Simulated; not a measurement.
# Be_i (9-fold void) in Be3N2 (P6_3/mmc), charge +1, part 2 of 2

Wanted: the geometry of Be_i (9-fold void) at charge +1 in Be3N2 (P6_3/mmc), and the states that it brings. We take a cell of 120 host atoms with 1 Be put in.

Plane-wave PAW DFT, PBEsol; relaxation and single points of a defect supercell at fixed charge in a uniform background.

So far: The structure; Relaxing the atoms, PBEsol.

## (2) Relaxing the atoms, PBEsol (continued)

Level of this step: plane-wave PAW DFT, PBEsol; relaxation of all atoms of a defect supercell at fixed charge in a uniform background.

The steps of the relaxation:

| step | energy less that of the first step (eV) | largest force component (eV/Å) |
| --- | --- | --- |
| 1 | 0.0000 | 5.6966 |
| 2 | -3.3086 | 3.1458 |
| 3 | -5.1369 | 1.4195 |
| 4 | -5.7208 | 0.3822 |
| 5 | -5.7580 | 0.1392 |
| 6 | -5.7867 | 0.1264 |
| 7 | -5.7899 | 0.0375 |
| 8 | -5.7902 | 0.0167 |

The atoms that moved most (Å, from the sites as typed, ahead of the random displacement, the mean shift of all atoms taken out):

| atom | dx | dy | dz | length |
| --- | --- | --- | --- | --- |
| Be121 | 0.000 | 0.000 | -0.446 | 0.446 |
| Be76 | -0.123 | 0.071 | -0.407 | 0.431 |
| Be107 | 0.123 | 0.071 | -0.407 | 0.431 |
| Be48 | 0.000 | -0.141 | -0.406 | 0.430 |
| Be64 | -0.140 | 0.079 | -0.006 | 0.161 |
| Be96 | 0.139 | 0.079 | -0.007 | 0.160 |
| Be35 | 0.000 | -0.160 | -0.006 | 0.160 |
| N51 | 0.000 | -0.034 | 0.137 | 0.141 |

The largest force component ends at 0.0167 eV/Å, within the tolerance of 0.02 eV/Å. The energy fell by 5.79 eV, counted from the randomly displaced start.

Neighbours of Be121 at the end:

| atom | distance (Å) |
| --- | --- |
| N118 | 1.633 |
| N60 | 1.633 |
| N89 | 1.634 |
| Be48 | 1.948 |
| Be107 | 1.948 |
| Be76 | 1.948 |
| Be39 | 2.067 |
| Be97 | 2.068 |
| Be68 | 2.070 |

## (3) Single point on the relaxed structure

The relaxed structure is kept and the sampling changed to a 2×2×2 shifted mesh. This run also reports how far each state near the gap is spread, and the spin density at the nuclei.

The sampling is now a 2×2×2 shifted mesh.

Contents of qp1_M1.point/input.yaml:

```yaml
crystal:
  checkpoint: "../qp1_M1.relax.run"
  host: checkpoint
total_charge: 1
basis:
  ecutwfc: 420
  xc_grid: 2
hamiltonian:
  xc: pbesol
kpoints:
  mp_grid: { grid: [2, 2, 2], shift: [0.5, 0.5, 0.5] }
magnetization:
  spin_polarized: true
  initial_magnetization: 1
  spin_locking: { lock_magnetization: hard }
scf:
  occupations: { method: fermi_dirac, width: 0.01 }
  max_iter: 80
output:
  forces: true
  eigenvalues: true
  charged_corrections:
    epsilon: [4.54, 4.54, 5.47]
    static_epsilon: [11.71, 11.71, 32.82]
    defect_position: [0.5, 0.833333, 0.835757]
  eigenstates: { localisation: true }
  populations: true
  efg: {}
checkpoint:
  read: "../qp1_M1.relax.run"
  write: "../qp1_M1.point.run"
  compress: false
  write_wavefunctions: false
  write_every: 100000
```

The run is started by

```sh
dft run input.yaml --threads 4 --pin off --max-ram 7536MiB --backend cpu --events-out ev --progress --plain --runs-dir out
```

Numbers of over 12 decimals in the logs are rounded to 6 here.

The log of the run:

```text
[...]
crystal.checkpoint: the structure is that of <dir>, a `relax` run, at its step 8: its result, under pbesol at a charge of 1 e; 121 atoms read, 0 with a starting moment; crystal.structure_sha256 for this input is
[...]
Crystal: 121 atoms, lattice volume = 812.349 Å³
Basis set: ecut = 420 eV, 15933 PW (Γ), exchange–correlation on 144×144×144 points (8 copies of the dense FFT grid, shifted against one another)
Bands: 314, of which v1, the nominal top of the filled ones, is band 193 counted from 1 (192 counted from 0)
Symmetry: 1 space group operations
[...]
k-points: 4 of 8 (time reversal used)
[...]
Stability of the state it starts from, as read at its close in the collinear treatment: not read negative (Ritz values of 1 − χ₀K, real part plus size of imaginary part, from 1.2 to 1.8, by its mixing steps under no symmetry); [...]
Starting moments: Σ|m| = 1 μB on 121 of 121 sites; this step starts from the density that it was given
[...]
iter 1 solved again at ethr=1.79e-6 eV; its pass at ethr=3.10e-3 eV (dr2=6.90e-3 eV) is discarded
[...]
SCF iter   7: F=-24903.539137 eV  HF=-24903.539137 eV  |F-HF|=3.42e-10  |Δ(HF+E_count)|=   3.46e-9  Δρ=2.88e-7 (↑2.88e-7 ↓2.50e-7)  dr2=1.51e-9  dr2_m=1.24e-10  M=1.000 μB ∫|m|=1.047 μB  ethr=1.15e-11  ⟨swp⟩=3.2  Hψ=5234  notcnv=0
SCF 1 converged in 7 iterations: F = -24903.539137 eV  dr2 = 1.51e-9
[...]
SCF converged after 7 iterations
[...]
Magnetization: 1.0000 μB (193.0000 up, 192.0000 down)
Absolute magnetization: 1.0494 μB (∫|ρ↑−ρ↓|, with the PAW one-centre terms)
[...]
Per-site moments (μB) at R_I (Å): [(0.00129328, 0.685747), (0.000196708, 0.685525), (0.00181112, 0.686842), [... 118 left out ...]
Free energy (F): -24903.539137 eV
[...]
Internal energy: -24903.539137 eV  (E = F + TS)
E sigma→0 (E₀):  -24903.539137 eV
Fermi energy:    11.214401 (↑ 11.443255, ↓ 9.701139) eV
[...]
--- Forces (eV/Å), atoms counted from 1 ---
  atom   1  Be     0.00004627     0.04349700     0.01258631
  atom   2  Be    -0.00377991    -0.00101435    -0.01052493
  [... 36 atoms left out ...]
  atom  39  Be    -0.09015953    -0.04653288     0.04492867
  [... 8 atoms left out ...]
  atom  48  Be     0.00006015    -0.03573553    -0.01128260
  [... 11 atoms left out ...]
  atom  60  N      0.04530187     0.02538414     0.05791853
  [... 7 atoms left out ...]
  atom  68  Be     0.00007624     0.08359744     0.04309910
  [... 7 atoms left out ...]
  atom  76  Be    -0.02146556     0.01378438    -0.01318364
  [... 12 atoms left out ...]
  atom  89  N      0.00046429    -0.06586482     0.05827334
  [... 7 atoms left out ...]
  atom  97  Be     0.08919741    -0.04590179     0.04513887
  [... 9 atoms left out ...]
  atom 107  Be     0.02109789     0.01346220    -0.01360010
  [... 10 atoms left out ...]
  atom 118  N     -0.04557609     0.02575116     0.05691596
  [... 2 atoms left out ...]
  atom 121  Be     0.00000512     0.01407866    -0.07248455
  max |Σ_I F_I| component: 7.03e-5 eV/Å
--- PAW observables at the nuclei: V_zz in 10²¹ V/m², potentials from the cell's mean, atoms counted from 1 ---
  [... 76 lines on atoms farther from the defect left out ...]
  atom  39  Be V_zz =    +0.149515   η = 0.7354   by run symmetry: allowed
            electrostatic potential = -243.480310 V   contact ρ = 235.526449 e/Å³   contact ρ_s (e/Å³): all electrons +0.002646, valence +0.020572
  [... 16 lines on atoms farther from the defect left out ...]
  atom  48  Be V_zz =    -0.588861   η = 0.9275   by run symmetry: allowed
[...]
atom  60  N  V_zz =    +1.527490   η = 0.6397   by run symmetry: allowed
[...]
atom  68  Be V_zz =    +0.154873   η = 0.7512   by run symmetry: allowed
[...]
atom  76  Be V_zz =    -0.589439   η = 0.9261   by run symmetry: allowed
[...]
atom  89  N  V_zz =    +1.520968   η = 0.6465   by run symmetry: allowed
[...]
atom  97  Be V_zz =    +0.149994   η = 0.7360   by run symmetry: allowed
[...]
atom 107  Be V_zz =    -0.589889   η = 0.9268   by run symmetry: allowed
[...]
atom 118  N  V_zz =    +1.527814   η = 0.6391   by run symmetry: allowed
[...]
atom 121  Be V_zz =    -0.116777   η = 0.0092   by run symmetry: allowed
[...]
F Makov-Payne    = n/a  (the rows are of the electrons' constant alone; dft place-levels tells what screens the charge)
[...]
--- Band table (eV; the first three rows and the last of 8) ---
[...]
[... further k-points left out ...]
--- Löwdin populations: 121 sites ---
  site symbol       q [e]    m [muB]
     0     Be      0.5204     0.0019
     1     Be      0.5193     0.0003
  [... 36 atoms left out ...]
    38     Be      0.5351     0.0129
  [... 8 atoms left out ...]
    47     Be      0.5183     0.0049
  [... 11 atoms left out ...]
    59      N      6.8213     0.0136
  [... 7 atoms left out ...]
    67     Be      0.5348     0.0126
  [... 7 atoms left out ...]
    75     Be      0.5183     0.0049
  [... 12 atoms left out ...]
    88      N      6.8211     0.0135
  [... 7 atoms left out ...]
    96     Be      0.5350     0.0128
  [... 9 atoms left out ...]
   106     Be      0.5183     0.0049
  [... 10 atoms left out ...]
   117      N      6.8213     0.0136
  [... 2 atoms left out ...]
   120     Be      0.6664     0.1533
  spilling = 0.050731 (of n_electrons = 385.000000)
```

Elapsed: 4.5 min, on 4 threads of Arm Neoverse V1, shared host; peak memory 5.2 GiB; 16 min of CPU time.

Under PBEsol at a 2×2×2 shifted mesh the largest force component on this structure is 0.09 eV/Å.

States next to the filling edge at the first k-point, on the run's own zero (eigenstates.tsv). The participation number counts the atoms that a state is spread over, of 121; bands count from 0.

| spin | band | energy (eV) | occupation | participation | largest share on | share |
| --- | --- | --- | --- | --- | --- | --- |
| down | 186 | 7.287 | 1.00 | 58.8 | N88 | 0.03 |
| down | 187 | 7.367 | 1.00 | 53.6 | N58 | 0.04 |
| down | 188 | 7.457 | 1.00 | 52.5 | N56 | 0.05 |
| down | 189 | 7.501 | 1.00 | 54.7 | N116 | 0.04 |
| down | 190 | 7.513 | 1.00 | 45.9 | N86 | 0.06 |
| down | 191 | 7.792 | 1.00 | 52.2 | N56 | 0.04 |
| down | 192 | 11.713 | 0.00 | 18.1 | Be121 | 0.19 |
| down | 193 | 12.371 | 0.00 | 99.3 | Be100 | 0.02 |
| down | 194 | 12.431 | 0.00 | 88.6 | Be100 | 0.02 |
| down | 195 | 12.673 | 0.00 | 76.3 | Be75 | 0.04 |
| down | 196 | 12.993 | 0.00 | 95.4 | Be106 | 0.02 |
| up | 187 | 7.364 | 1.00 | 53.3 | N58 | 0.04 |
| up | 188 | 7.452 | 1.00 | 51.9 | N56 | 0.05 |
| up | 189 | 7.498 | 1.00 | 54.5 | N116 | 0.04 |
| up | 190 | 7.507 | 1.00 | 45.8 | N86 | 0.06 |
| up | 191 | 7.788 | 1.00 | 52.1 | N56 | 0.04 |
| up | 192 | 10.947 | 1.00 | 12.0 | Be121 | 0.24 |
| up | 193 | 12.355 | 0.00 | 101.5 | Be100 | 0.02 |
| up | 194 | 12.420 | 0.00 | 89.0 | Be100 | 0.02 |
| up | 195 | 12.586 | 0.00 | 80.7 | Be78 | 0.03 |
| up | 196 | 12.967 | 0.00 | 93.7 | Be106 | 0.02 |
| up | 197 | 13.059 | 0.00 | 92.8 | Be45 | 0.02 |

Under PBEsol at the first k-point of a 2×2×2 shifted mesh, the highest filled state is spin up, spread over 12 of 121 atoms, and the lowest empty one, 0.77 eV above it, is spin down, spread over 18 of 121 atoms.

Löwdin populations of the atoms near the centre, and their excess over far atoms of the same element, which can also hold differences between inequivalent host sites (the log counts sites from 0):

| atom | distance from the centre (Å) | electrons | excess |
| --- | --- | --- | --- |
| Be121 | 0.45 | 0.666 | 0.148 |
| N118 | 1.79 | 6.821 | 0.000 |
| N89 | 1.80 | 6.821 | 0.000 |
| N60 | 1.80 | 6.821 | 0.000 |
| Be97 | 1.81 | 0.535 | 0.016 |
| Be39 | 1.81 | 0.535 | 0.016 |
| Be68 | 1.81 | 0.535 | 0.016 |
| Be107 | 2.17 | 0.518 | 0.000 |

The largest moments in the atoms' spheres: Be121 0.08, N51 0.03, N79 0.03, N110 0.03, Be39 0.02, Be97 0.02 μB.

Contact couplings A = (2/3) μ0 ge μB gN μN ρs / (2S h), for each element's most abundant magnetic isotope:

| atom | isotope | distance from the centre (Å) | contact spin density (e/Å³) | A (MHz) |
| --- | --- | --- | --- | --- |
| Be121 | 9Be | 0.45 | 0.473 | -44.1 |
| N79 | 14N | 2.41 | 0.475 | 22.8 |
| N110 | 14N | 2.40 | 0.475 | 22.7 |
| N51 | 14N | 2.41 | 0.474 | 22.7 |
| N109 | 14N | 3.62 | 0.422 | 20.2 |
| N50 | 14N | 3.62 | 0.422 | 20.2 |
| N81 | 14N | 3.62 | 0.411 | 19.7 |
| N112 | 14N | 4.63 | 0.127 | 6.1 |
| N53 | 14N | 4.63 | 0.127 | 6.1 |
| N84 | 14N | 4.63 | 0.125 | 6.0 |

From the caveats of place-levels on the PBEsol run of this state at a 2×2×2 shifted mesh, each cut to its opening words:

- charge +1 (1 μB): it parts from the run at its places by a charge that spreads by about 1.6 Å along one vector (1.5 Å or more is wide), by the spins about the atoms, where the [...]
- charge +1 (1 μB): the far atoms show a dipole or second moment of the defect's charge, for which the correction takes or leaves out 1.314 eV: further moments aren't read, and [...]
- charge +1 (1 μB): its displacements don't fall off away from the defect: farther atoms stand 0.021 Å off the host's places

## (4) Outcome

```yaml
charge: +1
total_moment: 1.00 μB, locked in the input
energy_gained_in_the_first_finished_relaxation_of_this_state_as_set_up: 5.79 eV, from the start as set up
largest_displacement_from_the_places_given_at_the_start: 0.45 Å
neighbours_of_be121: N 1.63, N 1.63, N 1.63, Be 1.95, Be 1.95, Be 1.95 Å
correction_by_place_levels_image_charge_and_alignment_pbesol: 1.55 eV
highest_filled_state_at_the_first_k_point: spin up, spread over 12 of 121 atoms
lowest_empty_state_at_the_first_k_point: 0.77 eV above it, spin down, spread over 18 of 121 atoms
largest_contact_hyperfine_coupling: -44 MHz (9Be, Be121)
```

In words: At charge +1 the cell relaxes by 5.79 eV from its start (a figure that depends in part on that start) in its first finished relaxation; after the last one (PBEsol) atoms stand up to 0.45 Å from the places given at the start; at the first k-point the highest filled state is spread over 12 of 121 atoms and the lowest empty one lies 0.77 eV above it. place-levels (PBEsol) holds charge +1 at 1 μB, and puts (+2/+1) at 2.92 eV and (+1/0) at 3.37 eV (no change of the lowest state) above the valence top, with a gap of 3.25 eV. The energy fell by 5.790 eV from the randomly displaced start; against the sites as typed, Be121 ends farthest off, by 0.45 Å, once the mean shift is taken out. Against a neutral run at the same places, place-levels reads the difference in charge as wide (1.60 Å where it is widest against the cell, wide from 1.47 Å); the carrier so read can be that of either run. Limits: PBEsol makes the gap too small and tends to spread out bound carriers.

[Logs are printed without paths, hosts, clocks, repeated set-up lines and the standing remarks that a program may print on its own settings, such as how far it seeks lower states.]

[Hosts, paths, dates, database ids (printed as entryN), source tags and the programs' standing remarks are cut or masked in the printed files.]

[A defect's name tells the site on which it was built; relaxed atoms can leave that site.]

[For some hosts the program warned that the k-mesh of the response run may be too coarse for force constants and the static dielectric constant; such warnings are not shown here.]
